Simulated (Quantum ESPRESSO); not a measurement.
**BaF2 (Frankdicksonite): modes at Γ and the response to a field**

Which modes does BaF2 (Frankdicksonite) have at the zone centre?

Main program and level: Quantum ESPRESSO 7.5; DFT LDA, scalar-relativistic, plane waves, GBRV ultrasoft pseudopotentials.

**1. The starting structure**

The structure is cubic, space group Fm-3m (No. 225). Conventional cell: a = 6.200 Å, b = 6.200 Å, c = 6.200 Å, α = 90.00°, β = 90.00°, γ = 90.00°. Nearest to Ba lie 8 F at 2.68 Å. Nearest to F lie 4 Ba at 2.68 Å. Farther neighbours and most contacts between anions are not listed.

**2. A probe with smearing**

Before anything dear is run, a loose run with smearing shows whether this is a metal and how far the cell is from rest.

File probe.in:

```
 &control
    calculation='scf',
    prefix='x',
    outdir='./tmp',
    pseudo_dir='./pseudo',
    tprnfor=.true.,
    tstress=.true.,
    verbosity='high',
 /
 &system
    ibrav=2,
    celldm(1)=11.71649095,
    nat=3,
    ntyp=2,
    ecutwfc=55.0,
    ecutrho=440.0,
    occupations='smearing',
    smearing='gaussian',
    degauss=0.01,
 /
 &electrons
    conv_thr=1.0d-07,
    mixing_beta=0.7,
    electron_maxstep=100,
 /
ATOMIC_SPECIES
 Ba    137.3270  Ba.upf
 F      18.9984  F.upf
ATOMIC_POSITIONS crystal
 Ba     0.000000000   0.000000000   0.000000000
 F      0.750000000   0.750000000   0.750000000
 F      0.250000000   0.250000000   0.250000000
K_POINTS automatic
 6 6 6 0 0 0
```

Command:

```sh
> OMP_NUM_THREADS=1 mpirun -n 4 pw.x -nk 4 -in probe.in > probe.out
```

The program printed:

```text
[banners, grids, parts of the stress and lines that vanish by symmetry left out]
Program PWSCF v.7.5
     bravais-lattice index     =            2
     lattice parameter (alat)  =      11.7165  a.u.
[...]
kinetic-energy cutoff     =      55.0000  Ry
     charge density cutoff     =     440.0000  Ry
     scf convergence threshold =      1.0E-07
[...]
Exchange-correlation=  SLA  PZ   NOGX NOGC
                           (   1   1   0   0   0   0   0)
[...]
48 Sym. Ops., with inversion, found
[...]
(     0          1          0      )
                  (     0          0          1      )
[...]
(  0.0000000  1.0000000  0.0000000 )
                  (  0.0000000  0.0000000  1.0000000 )
[...]
(     1          0         -1      )
                  (     0          0         -1      )
[...]
(     0          1         -1      )
                  (     0          1          0      )
[...]
( -1.0000000  0.0000000  0.0000000 )
                  (  0.0000000  1.0000000  0.0000000 )
[...]
number of k points=    16  Gaussian smearing, width (Ry)=  0.0100
[...]
End of self-consistent calculation
[...]
the Fermi energy is     6.7584 ev
!    total energy              =    -168.00360304 Ry
[...]
convergence has been achieved in   8 iterations
[...]
atom    1 type  1   force =     0.00000000    0.00000000    0.00000000
     atom    2 type  2   force =    -0.00000000    0.00000000   -0.00000000
     atom    3 type  2   force =     0.00000000   -0.00000000    0.00000000
[...]
Total force =     0.000000     Total SCF correction =     0.000000
[...]
total   stress  (Ry/bohr**3)                   (kbar)     P=      -38.43
[...]
XML data file, charge density, pseudopotentials, collected wavefunctions

   JOB DONE.
```

Elapsed: 8.2 s, on 4 MPI ranks of Intel Xeon Platinum 8375C at 2.90GHz (Ice Lake), shared host.

Read from the output:

```
volume per atom   : 19.86 Å³
pressure          : -3.843 GPa
gap on the k-mesh : 6.438 eV
```

A gap of 6.4 eV opens on this mesh, so the crystal is taken as an insulator; the start stands at -3.8 GPa.

**3. Relaxing the cell and atoms**

The relaxation runs at a cutoff a fifth above that of the response, since stress converges more slowly with the basis than frequencies do. Forces and stress are brought to rest with tight thresholds.

File relax.in:

```
 &control
    calculation='vc-relax',
    prefix='x',
    outdir='./tmp',
    pseudo_dir='./pseudo',
    tprnfor=.true.,
    tstress=.true.,
    forc_conv_thr=2.0d-05,
    etot_conv_thr=1.0d-07,
    nstep=40,
 /
 &system
    ibrav=2,
    celldm(1)=11.71649095,
    nat=3,
    ntyp=2,
    ecutwfc=66,
    ecutrho=528.0,
    occupations='fixed',
    nbnd=14,
 /
 &electrons
    conv_thr=1.0d-11,
    mixing_beta=0.7,
    electron_maxstep=100,
 /
 &ions
 /
 &cell
    press_conv_thr=0.2,
 /
ATOMIC_SPECIES
 Ba    137.3270  Ba.upf
 F      18.9984  F.upf
ATOMIC_POSITIONS crystal
 Ba     0.000000000   0.000000000   0.000000000
 F      0.750000000   0.750000000   0.750000000
 F      0.250000000   0.250000000   0.250000000
K_POINTS automatic
 6 6 6 0 0 0
```

Command:

```sh
> OMP_NUM_THREADS=1 mpirun -n 4 pw.x -nk 4 -in relax.in > relax.out
```

The program printed:

```text
[banners, grids, parts of the stress and lines that vanish by symmetry left out]
[banner, memory and clock lines left out]
Program PWSCF v.7.5

[...]
kinetic-energy cutoff     =      66.0000  Ry
     charge density cutoff     =     528.0000  Ry
     scf convergence threshold =      1.0E-11
[...]
energy convergence thresh.=      1.0E-07
     force convergence thresh. =      2.0E-05
     press convergence thresh. =      2.0E-01
     Exchange-correlation=  SLA  PZ   NOGX NOGC
                           (   1   1   0   0   0   0   0)
[...]
48 Sym. Ops., with inversion, found
[...]
number of k points=    16
[...]
End of self-consistent calculation
[...]
highest occupied, lowest unoccupied level (ev):     2.7597    9.1984
!    total energy              =    -168.00373631 Ry
[...]
convergence has been achieved in  17 iterations
[...]
atom    1 type  1   force =     0.00000000    0.00000000   -0.00000000
     atom    2 type  2   force =     0.00000000    0.00000000   -0.00000000
     atom    3 type  2   force =     0.00000000   -0.00000000    0.00000000
     Total force =     0.000000     Total SCF correction =     0.000000
[...]
total   stress  (Ry/bohr**3)                   (kbar)     P=      -37.61
[...]
number of bfgs steps    =   0
[...]
CELL_PARAMETERS (alat= 11.71649095)
[...]
ATOMIC_POSITIONS (crystal)
Ba              -0.0000000000       -0.0000000000        0.0000000000
F                0.7500000000        0.7500000000        0.7500000000
F                0.2500000000        0.2500000000        0.2500000000
[...]
New effective cutoffs (rho, wfc):  534.53   66.84
[...]
End of self-consistent calculation
[...]
highest occupied, lowest unoccupied level (ev):     2.9393    9.4608
!    total energy              =    -168.00541306 Ry
[...]
convergence has been achieved in   8 iterations
[...]
atom    1 type  1   force =    -0.00000000   -0.00000000    0.00000000
     atom    2 type  2   force =    -0.00000000    0.00000000   -0.00000000
     atom    3 type  2   force =     0.00000000    0.00000000    0.00000000
     Total force =     0.000000     Total SCF correction =     0.000000
[...]
total   stress  (Ry/bohr**3)                   (kbar)     P=      -26.94
[...]
number of bfgs steps    =   1
[...]
CELL_PARAMETERS (alat= 11.71649095)
[...]
ATOMIC_POSITIONS (crystal)
Ba               0.0000000000        0.0000000000       -0.0000000000
[...]
New effective cutoffs (rho, wfc):  544.99   68.14
[...]
End of self-consistent calculation
[...]
highest occupied, lowest unoccupied level (ev):     3.2205    9.8675
!    total energy              =    -168.00678719 Ry
[...]
convergence has been achieved in  10 iterations
[...]
atom    1 type  1   force =    -0.00000000   -0.00000000   -0.00000000
     atom    2 type  2   force =     0.00000000    0.00000000   -0.00000000
     atom    3 type  2   force =    -0.00000000    0.00000000   -0.00000000
     Total force =     0.000000     Total SCF correction =     0.000000
[...]
total   stress  (Ry/bohr**3)                   (kbar)     P=       -8.64
[...]
number of bfgs steps    =   2
[...]
CELL_PARAMETERS (alat= 11.71649095)
[...]
ATOMIC_POSITIONS (crystal)
[...]
New effective cutoffs (rho, wfc):  549.90   68.76
[...]
End of self-consistent calculation
[...]
highest occupied, lowest unoccupied level (ev):     3.3546   10.0595
!    total energy              =    -168.00691948 Ry
[...]
convergence has been achieved in   9 iterations
[...]
atom    1 type  1   force =    -0.00000000    0.00000000    0.00000000
     atom    2 type  2   force =     0.00000000    0.00000000   -0.00000000
     atom    3 type  2   force =    -0.00000000   -0.00000000    0.00000000
     Total force =     0.000000     Total SCF correction =     0.000000
[...]
total   stress  (Ry/bohr**3)                   (kbar)     P=        0.75
[...]
number of bfgs steps    =   3
[...]
CELL_PARAMETERS (alat= 11.71649095)
[...]
ATOMIC_POSITIONS (crystal)
[...]
New effective cutoffs (rho, wfc):  549.51   68.71
[...]
End of self-consistent calculation
[...]
highest occupied, lowest unoccupied level (ev):     3.3439   10.0442
!    total energy              =    -168.00692048 Ry
[...]
convergence has been achieved in   7 iterations
[...]
atom    1 type  1   force =     0.00000000   -0.00000000   -0.00000000
     atom    2 type  2   force =    -0.00000000   -0.00000000    0.00000000
     atom    3 type  2   force =     0.00000000    0.00000000    0.00000000
     Total force =     0.000000     Total SCF correction =     0.000000
[...]
total   stress  (Ry/bohr**3)                   (kbar)     P=       -0.02
[...]
number of bfgs steps    =   4
[...]
small trust_radius: resetting bfgs history
[...]
CELL_PARAMETERS (alat= 11.71649095)
[...]
ATOMIC_POSITIONS (crystal)
[...]
New effective cutoffs (rho, wfc):  549.51   68.71
[...]
End of self-consistent calculation
[...]
highest occupied, lowest unoccupied level (ev):     3.3440   10.0444
!    total energy              =    -168.00692048 Ry
[...]
convergence has been achieved in   3 iterations
[...]
atom    1 type  1   force =     0.00000000   -0.00000000   -0.00000000
     atom    2 type  2   force =     0.00000000    0.00000000   -0.00000000
     atom    3 type  2   force =    -0.00000000    0.00000000    0.00000000
     Total force =     0.000000     Total SCF correction =     0.000000
[...]
total   stress  (Ry/bohr**3)                   (kbar)     P=       -0.01
[...]
bfgs converged in   6 scf cycles and   5 bfgs steps
[...]
End of BFGS Geometry Optimization
     Final enthalpy           =    -168.0069204839 Ry
     File ./tmp/x.bfgs deleted, as requested
[...]
CELL_PARAMETERS (alat= 11.71649095)
[...]
ATOMIC_POSITIONS (crystal)
[...]
F                0.7500000000        0.7500000000        0.7500000000
F                0.2500000000        0.2500000000        0.2500000000
[...]
Final scf calculation at the relaxed structure.
[...]
kinetic-energy cutoff     =      66.0000  Ry
     charge density cutoff     =     528.0000  Ry
     scf convergence threshold =      1.0E-13
[...]
press convergence thresh. =      2.0E-01
     Exchange-correlation=  SLA  PZ   NOGX NOGC
                           (   1   1   0   0   0   0   0)
[...]
48 Sym. Ops., with inversion, found
[...]
number of k points=    16
[...]
End of self-consistent calculation
[...]
highest occupied, lowest unoccupied level (ev):     3.3440   10.0444
!    total energy              =    -168.00690692 Ry
[...]
convergence has been achieved in  14 iterations
[...]
atom    1 type  1   force =    -0.00000000   -0.00000000    0.00000000
     atom    2 type  2   force =     0.00000000    0.00000000    0.00000000
     atom    3 type  2   force =     0.00000000   -0.00000000   -0.00000000
     Total force =     0.000000     Total SCF correction =     0.000000
[...]
total   stress  (Ry/bohr**3)                   (kbar)     P=       -0.01
[...]
XML data file, charge density, pseudopotentials, collected wavefunctions
```

Wall time 71 s (4 MPI ranks); 4.7 min of CPU time.

Relaxation path:

```
step  energy less that of the first step (eV)  largest force (eV/Å)  pressure (GPa)  volume (Å³)
   1                                   0.0000                0.0000           -3.76        59.58
   2                                  -0.0228                0.0000           -2.69        58.45
   3                                  -0.0415                0.0000           -0.86        56.77
   4                                  -0.0433                0.0000            0.07        56.02
   5                                  -0.0433                0.0000            0.00        56.08
   6                                  -0.0433                0.0000            0.00        56.08
   7                                  -0.0431                0.0000            0.00        56.08
```

```
conventional cell, symmetrised  before  after  change
                         a (Å)   6.200  6.076  -2.0 %
                         b (Å)   6.200  6.076  -2.0 %
                         c (Å)   6.200  6.076  -2.0 %
              volume (Å³/atom)   19.86  18.69  -5.9 %
```

Final coordinates:

```
Ba F
1.0
    -3.03795    0.00000    3.03795
     0.00000    3.03795    3.03795
    -3.03795    3.03795    0.00000
Ba F
1 2
Direct
  0.00000 0.00000 0.00000
  0.75000 0.75000 0.75000
  0.25000 0.25000 0.25000
```

The last row of the table of steps is pw.x's closing run on a basis chosen anew for the final cell, so its energy can jump.

Numbers from this step:

| Quantity | Value |
| --- | --- |
| volume per atom | 18.69 Å³ |
| pressure | -0.001 GPa |
| gap on the k-mesh | 6.700 eV |

The volume changes by -5.9 % from the cell with which this run began.

**4. Self-consistent run for the response**

The response is built on this ground state, so it is converged far tighter than an energy would need. With a gap, occupations are fixed, which also allows the response to an electric field.

File scf.in:

```
 &control
    calculation='scf',
    prefix='x',
    outdir='./tmp',
    pseudo_dir='./pseudo',
    tprnfor=.true.,
    tstress=.true.,
 /
 &system
    ibrav=2,
    celldm(1)=11.48178588,
    nat=3,
    ntyp=2,
    ecutwfc=55.0,
    ecutrho=440.0,
    occupations='fixed',
    nbnd=14,
 /
 &electrons
    conv_thr=1.0d-12,
    mixing_beta=0.7,
    electron_maxstep=100,
 /
ATOMIC_SPECIES
 Ba    137.3270  Ba.upf
 F      18.9984  F.upf
ATOMIC_POSITIONS crystal
 Ba     0.000000000   0.000000000   0.000000000
 F      0.750000000   0.750000000   0.750000000
 F      0.250000000   0.250000000   0.250000000
K_POINTS automatic
 8 8 8 0 0 0
```

Command:

```sh
> OMP_NUM_THREADS=1 mpirun -n 4 pw.x -nk 4 -in scf.in > scf.out
```

The program printed:

```text
[banners, grids, parts of the stress and lines that vanish by symmetry left out]
[banner, memory and clock lines left out]
Program PWSCF v.7.5

[...]
kinetic-energy cutoff     =      55.0000  Ry
     charge density cutoff     =     440.0000  Ry
     scf convergence threshold =      1.0E-12
[...]
Exchange-correlation=  SLA  PZ   NOGX NOGC
                           (   1   1   0   0   0   0   0)
[...]
48 Sym. Ops., with inversion, found
[...]
number of k points=    29
[...]
End of self-consistent calculation
[...]
highest occupied, lowest unoccupied level (ev):     3.3809   10.0444
!    total energy              =    -168.00677842 Ry
[...]
convergence has been achieved in  14 iterations
[...]
atom    1 type  1   force =     0.00000000    0.00000000    0.00000000
     atom    2 type  2   force =     0.00000000    0.00000000   -0.00000000
     atom    3 type  2   force =    -0.00000000   -0.00000000    0.00000000
     Total force =     0.000000     Total SCF correction =     0.000000
[...]
total   stress  (Ry/bohr**3)                   (kbar)     P=       -0.19
[...]
XML data file, charge density, pseudopotentials, collected wavefunctions
```

Elapsed: 14 s, on 4 MPI ranks.

This step gave:

- pressure: -0.019 GPa
- gap on the k-mesh: 6.663 eV

The cell stands at -0.019 GPa, close enough for phonons.

(Continued in part 2 of 4.)

[Host names and launcher messages were left out of these logs when they were recorded.]

[Logs are printed without paths, hosts, clocks, repeated set-up lines and the standing remarks that a program may print on its own settings, such as how far it seeks lower states.]

[Hosts, paths, dates, database ids (printed as entryN), source tags and the programs' standing remarks are cut or masked in the printed files.]
